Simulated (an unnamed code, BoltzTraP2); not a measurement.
# BaO2: band edges, effective masses and transport, part 3 of 3

Wanted: the gap, valleys, effective masses and constant-relaxation-time transport of BaO2.

unnamed code; DFT LDA, scalar-relativistic, plane waves, PAW.

So far, gap on the ground-state mesh (eV): step 2 (a first look on a coarse mesh) 2.05; step 3 (relaxing cell and atoms, k-mesh 10×10×10, smearing width 0.02 eV) 1.93; step 6 (k-mesh 10×10×10, smearing width 0.01 eV, other band count) 1.93. Also hole density-of-states mass at 300 K (m_e): step 7 (Boltzmann transport at constant relaxation time) 5.65.

## 8. The same bands in BoltzTraP2

A public code on the same bands checks the own sums.

This step: DFT LDA, scalar-relativistic, plane waves, PAW; rigid bands, constant relaxation time (BoltzTraP2 26.3.1).

Started as:

```
btp2 -vv -n 2 interpolate -m 10 -e -0.11 -E 0.11 boltztrap.boltztrap
btp2 -vv -n 2 integrate interpolation.bt2 200:900:200
```

Numbers of over 12 decimals in the logs are rounded to 6 here.

The program printed:

```text
[... loader messages cut ...]
INFO    │ successfully loaded a VASP calculation
INFO    │ Fermi energy: 0.371908
INFO    │ Number of independent second-order linear response tensors: 2
INFO    │ Nvalence (before BANDANA) = 22.0
INFO    │ BANDANA output
INFO    │ 9 0.242644 0.336387 True
INFO    │ 10 0.286651 0.336387 True
INFO    │ 11 0.407428 0.531399 True
INFO    │ 12 0.463510 0.580384 True
INFO    │ Nvalence (after BANDANA chops off low and high lying bands) = 4.0
INFO    │ there are 349 irreducible k points in the input
INFO    │ 3490 irreducible k points have been requested
INFO    │ 16 unique rotations
INFO    │ 55840 total k points in the sphere
INFO    │ 3884 irreducible k points have been generated
INFO    │ the interpolation took 0.765 s
INFO    │ about to save the results to <dir>
INFO    │ saving the results took 0.103 s
INFO    │ successfully loaded a BT2 calculation
INFO    │ Fermi energy: 0.371908
INFO    │ sucessfully loaded interpolation.bt2
INFO    │ rebuilding the bands took 0.627 s
INFO    │ computing the DOS took 0.353 s
INFO    │ smoothing the DOS took 0.000827 s
INFO    │ Temperatures: [200. 400. 600. 800.]
INFO    │ Fermi level from DFT: 0.371908
INFO    │ Refined Fermi level: 0.371860
INFO    │ Intrinsic chemical potential for each T: [0.37185985 0.37185985 0.37185985 0.37185985]
INFO    │ Chemical potentials: [0.26593808 0.26625473 0.26657139 0.26688805 0.2672047  0.26752136
INFO    │  ...
INFO    │ computing the FD moments took 0.367 s
INFO    │ trace output file: interpolation.trace
INFO    │ conductivity/seebeck output file: interpolation.condtens
INFO    │ Hall coefficient output file: interpolation.halltens
INFO    │ JSON output file: interpolation.btj
```

Run time: 5.8 s. Hardware: 2 threads of Arm Neoverse V2, shared host; peak memory 0.45 GiB.

Resolved: 1.6 or more steps of the interpolation mesh to the thermal or Fermi wavevector, and some 400 points in the thermal shell; interpolated between the rows of .condtens and .halltens to the stated doping; y agrees with x. Transport, by row, the first 40 of 48 rows:

| T (K) | doping (cm^-3, + holes) | mu - E_VBM (eV) | S x (uV/K) | S z (uV/K) | sigma/tau x (1/(Ω m s)) | sigma/tau z (1/(Ω m s)) | kappa_e/tau x (W/(m K s)) | kappa_e/tau z (W/(m K s)) | R_H xyz, B along z (cm³/C) | resolved by the mesh |
| --- | --- | --- | --- | --- | --- | --- | --- | --- | --- | --- |
| 200 | -1.00e21 | 2.482 | -12.8 | -15 | 6.47e19 | 1.66e19 | 2.96e14 | 7.99e13 | -0.00606 | yes |
| 200 | -3.00e20 | 2.183 | -28.8 | -32.2 | 2.02e19 | 5.53e18 | 9.33e13 | 2.61e13 | -0.0204 | no |
| 200 | -1.00e20 | 2.053 | -58.6 | -56.8 | 6.60e18 | 1.80e18 | 3.04e13 | 8.44e12 | -0.0622 | no |
| 200 | -3.00e19 | 1.983 | -115.6 | -115.6 | 2.02e18 | 5.76e17 | 8.57e12 | 2.31e12 | -0.208 | no |
| 200 | -1.00e19 | 1.948 | -189.7 | -197.4 | 6.87e17 | 1.88e17 | 2.70e12 | 7.10e11 | -0.619 | no |
| 200 | -1.00e18 | 1.9 | -377.7 | -388.5 | 7.03e16 | 1.85e16 | 2.57e11 | 6.72e10 | -6.08 | no |
| 200 | 1.00e18 | 0.0898 | 665.2 | 661.9 | 5.62e15 | 2.16e16 | 2.17e10 | 8.24e10 | 5.21 | yes |
| 200 | 1.00e19 | 0.0498 | 467.3 | 464.1 | 5.62e16 | 2.16e17 | 2.19e11 | 8.30e11 | 0.52 | yes |
| 200 | 3.00e19 | 0.0301 | 373.6 | 370.4 | 1.69e17 | 6.47e17 | 6.61e11 | 2.50e12 | 0.173 | yes |
| 200 | 1.00e20 | 0.007 | 273.1 | 270.1 | 5.64e17 | 2.15e18 | 2.24e12 | 8.47e12 | 0.0515 | yes |
| 200 | 3.00e20 | -0.0186 | 186.9 | 184.4 | 1.70e18 | 6.44e18 | 7.05e12 | 2.64e13 | 0.0167 | yes |
| 200 | 1.00e21 | -0.0606 | 109 | 106.7 | 5.74e18 | 2.14e19 | 2.59e13 | 9.59e13 | 0.00451 | yes |
| 400 | -1.00e21 | 2.481 | -26.1 | -24.9 | 6.30e19 | 1.65e19 | 6.05e14 | 1.60e14 | -0.00622 | yes |
| 400 | -3.00e20 | 2.179 | -57.4 | -58.5 | 1.98e19 | 5.48e18 | 1.81e14 | 4.92e13 | -0.0207 | yes |
| 400 | -1.00e20 | 2.046 | -110.3 | -108.8 | 6.59e18 | 1.81e18 | 5.67e13 | 1.58e13 | -0.0624 | yes |
| 400 | -3.00e19 | 1.965 | -189.9 | -188.2 | 2.00e18 | 5.57e17 | 1.60e13 | 4.38e12 | -0.208 | yes |
| 400 | -1.00e19 | 1.915 | -276 | -276.3 | 6.72e17 | 1.87e17 | 5.20e12 | 1.40e12 | -0.623 | yes |
| 400 | -1.00e18 | 1.831 | -470.3 | -471.9 | 6.76e16 | 1.86e16 | 5.11e11 | 1.36e11 | -6.21 | yes |
| 400 | 1.00e18 | 0.2163 | 769 | 764.9 | 5.75e15 | 2.14e16 | 5.01e10 | 1.82e11 | 4.2 | yes |
| 400 | 1.00e19 | 0.1367 | 571.1 | 566.9 | 5.75e16 | 2.14e17 | 5.08e11 | 1.83e12 | 0.419 | yes |
| 400 | 3.00e19 | 0.0984 | 476.9 | 472.7 | 1.72e17 | 6.43e17 | 1.53e12 | 5.51e12 | 0.139 | yes |
| 400 | 1.00e20 | 0.0553 | 374.6 | 370.4 | 5.76e17 | 2.14e18 | 5.13e12 | 1.85e13 | 0.0413 | yes |
| 400 | 3.00e20 | 0.0131 | 283.9 | 279.8 | 1.73e18 | 6.43e18 | 1.57e13 | 5.62e13 | 0.0133 | yes |
| 400 | 1.00e21 | -0.0428 | 193.6 | 189.5 | 5.82e18 | 2.14e19 | 5.46e13 | 1.94e14 | 0.00356 | yes |
| 600 | -1.00e21 | 2.478 | -39.6 | -37.2 | 6.28e19 | 1.65e19 | 9.02e14 | 2.36e14 | -0.00624 | yes |
| 600 | -3.00e20 | 2.174 | -83 | -82.7 | 1.97e19 | 5.43e18 | 2.58e14 | 6.96e13 | -0.0208 | yes |
| 600 | -1.00e20 | 2.032 | -149.5 | -148.8 | 6.59e18 | 1.81e18 | 8.05e13 | 2.23e13 | -0.0624 | yes |
| 600 | -3.00e19 | 1.937 | -239.1 | -237.8 | 1.99e18 | 5.50e17 | 2.32e13 | 6.39e12 | -0.208 | yes |
| 600 | -1.00e19 | 1.871 | -329.1 | -328.2 | 6.66e17 | 1.84e17 | 7.61e12 | 2.08e12 | -0.623 | yes |
| 600 | -1.00e18 | 1.747 | -525.2 | -524.7 | 6.67e16 | 1.84e16 | 7.54e11 | 2.06e11 | -6.23 | yes |
| 600 | 1.00e18 | 0.3594 | 839.2 | 830.9 | 5.88e15 | 2.13e16 | 8.00e10 | 2.63e11 | 3.05 | yes |
| 600 | 1.00e19 | 0.2402 | 641.3 | 632.7 | 5.88e16 | 2.13e17 | 8.11e11 | 2.65e12 | 0.305 | yes |
| 600 | 3.00e19 | 0.1831 | 546.9 | 538.3 | 1.76e17 | 6.40e17 | 2.44e12 | 7.96e12 | 0.101 | yes |
| 600 | 1.00e20 | 0.1197 | 444 | 435.4 | 5.88e17 | 2.13e18 | 8.14e12 | 2.66e13 | 0.03 | yes |
| 600 | 3.00e20 | 0.0598 | 351.7 | 343 | 1.77e18 | 6.39e18 | 2.45e13 | 7.97e13 | 0.00968 | yes |
| 600 | 1.00e21 | -0.0129 | 255.8 | 246.6 | 5.93e18 | 2.13e19 | 8.26e13 | 2.65e14 | 0.00258 | yes |
| 800 | -1.00e21 | 2.473 | -52.8 | -49.5 | 6.27e19 | 1.64e19 | 1.18e15 | 3.08e14 | -0.00624 | yes |
| 800 | -3.00e20 | 2.165 | -106.1 | -104.6 | 1.96e19 | 5.38e18 | 3.32e14 | 8.85e13 | -0.0208 | yes |
| 800 | -1.00e20 | 2.013 | -180.3 | -179.4 | 6.58e18 | 1.81e18 | 1.04e14 | 2.82e13 | -0.0624 | yes |
| 800 | -3.00e19 | 1.902 | -274.8 | -273.7 | 1.98e18 | 5.46e17 | 3.02e13 | 8.23e12 | -0.208 | yes |

Where its mesh resolves the carriers it lies within 1 µV/K of the own sums, in the mean over directions.

## 9. Outcome

| Item | Value |
| --- | --- |
| gap | 1.933 eV, direct |
| valence-band maximum | M |
| conduction-band minimum | M |
| electron masses (mₑ) | 0.418, 0.418, 1.5 |
| hole masses along [100], from the top branch down (mₑ) | 7.36, 5.8 |
| hole masses along [001], from the top branch down (mₑ) | 1.29, 1.29 |
| Seebeck coefficient at 300 K, n-type 1e19 cm⁻³ (x, y, z) | -240, -240, -240 µV/K |
| Seebeck coefficient at 300 K, p-type 1e19 cm⁻³ (x, y, z) | 526, 526, 522 µV/K |

**Reading.** BaO2 has a direct gap of 1.93 eV at this level, from M to M, with conductivity masses of 0.55 mₑ (from the curvature) for electrons and 2.6 mₑ (thermal average) for holes. The conduction valley is strongly anisotropic: its heaviest mass is 3.6 times its lightest. The valence top is 2-fold degenerate, so holes have several branches whose masses depend on direction. At 1e20 cm⁻³ and 300 K the power factor over τ is larger for holes, by a factor of 3.2; equal relaxation times are assumed, which favours heavy bands. BoltzTraP2 and the finer own interpolation differ by 0 µV/K in the median over 12 shared points, 0 at most. Between 1e17 and 1e18 cm⁻³ the Seebeck coefficient of holes falls by 198 µV/K, the (k/e) ln 10 = 198 µV/K a decade of a non-degenerate gas. Semilocal functionals usually give gaps that are too small, and light masses that are too light along with them. Spin–orbit coupling is left out, which can shift and split bands of the heavier elements. Heavy hole masses rest on level differences of a few meV, which the changing plane-wave count disturbs at this cutoff; they can be off by a quarter.

[Launcher and loader lines and one remark on files are left out of these logs.]

[Logs are printed without paths, hosts, clocks, repeated set-up lines and the standing remarks that a program may print on its own settings, such as how far it seeks lower states.]

[Hosts, paths, dates, database ids (printed as entryN), source tags and the programs' standing remarks are cut or masked in the printed files.]
